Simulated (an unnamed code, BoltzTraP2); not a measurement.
## Band extrema and thermoelectric coefficients of HgI (Moschelite): cost of one run

unnamed code; DFT PBEsol+D3(BJ), scalar-relativistic, plane waves, PAW. The cell holds 4 atoms.

The database entry behind the starting cell is an old determination (1927), so it need not match the best structure at ambient conditions.

input.yaml

```yaml
crystal:
  lattice:
    - [-2.3257302178, 2.3257302178, 5.8139342208]
    - [2.3257302178, -2.3257302178, 5.8139342208]
    - [2.3257302178, 2.3257302178, -5.8139342208]
  atoms:
    - { symbol: Hg, position: [0.112298805, 0.112298805, 0.0] }
    - { symbol: Hg, position: [0.887701195, 0.887701195, 0.0] }
    - { symbol: I, position: [0.3511062739, 0.3511062739, 0.0] }
    - { symbol: I, position: [0.6488937261, 0.6488937261, 0.0] }
kpoints:
  mp_grid: { grid: [8, 8, 8] }
hamiltonian:
  xc: pbesol
  dispersion: d3bj
scf:
  occupations: { method: fixed }
output:
  forces: true
  stress: true
  eigenvalues: true
  write_density: true
  write_potential: true
  elf: true
  volumetric_format: npy
relax:
  adjacent_minimum: "off"
  f_tol: 0.001
  max_steps: 60
  cell: { stress_tol: 0.01 }
```

Started as:

```bash
$ dft run input.yaml --threads 2 --pin off --max-ram 5120MiB --backend cpu --events-out ev --progress --plain --runs-dir out
```

The cutoff in use is 420 eV. For reference, a run of the same kind (4 atoms, 30 k-points, 45 bands and 2,427 plane waves; 32 SCF cycles) took 29 s and 0.6 GiB on the same hardware.

What time and memory should one allow on 2 threads of Intel Xeon Platinum 8375C at 2.90GHz (Ice Lake), shared host?

A cutoff of 420 eV is a sphere of radius 10.5 Å⁻¹, so a cell of 126 Å³ holds about V·G³/6π² = 2,458 plane waves. At two electrons a band, the 74 electrons need 37 bands, and 8 more are carried. Symmetry cuts the 8×8×8 mesh from 512 to 59 points. The run has 59 k-points, 45 bands and 2,443 plane waves. Taking the work of a cycle as k-points × spins × bands × plane waves, that is 2 times the reference, or 57 s at the reference's 32 cycles. The run needed 30 SCF cycles over 6 ionic steps, which makes it about 54 s. One copy of the wavefunctions takes 0.097 GiB at 16 bytes a coefficient, against 0.049 GiB in the reference; grids, projectors and work arrays come on top. Measured: about 42 s, with a peak of 0.67 GiB. The run was quicker than this simple count says.

[Launcher and loader lines and one remark on files are left out of these logs.]

[Logs are printed without paths, hosts, clocks, repeated set-up lines and the standing remarks that a program may print on its own settings, such as how far it seeks lower states.]

[Hosts, paths, dates, database ids (printed as entryN), source tags and the programs' standing remarks are cut or masked in the printed files.]
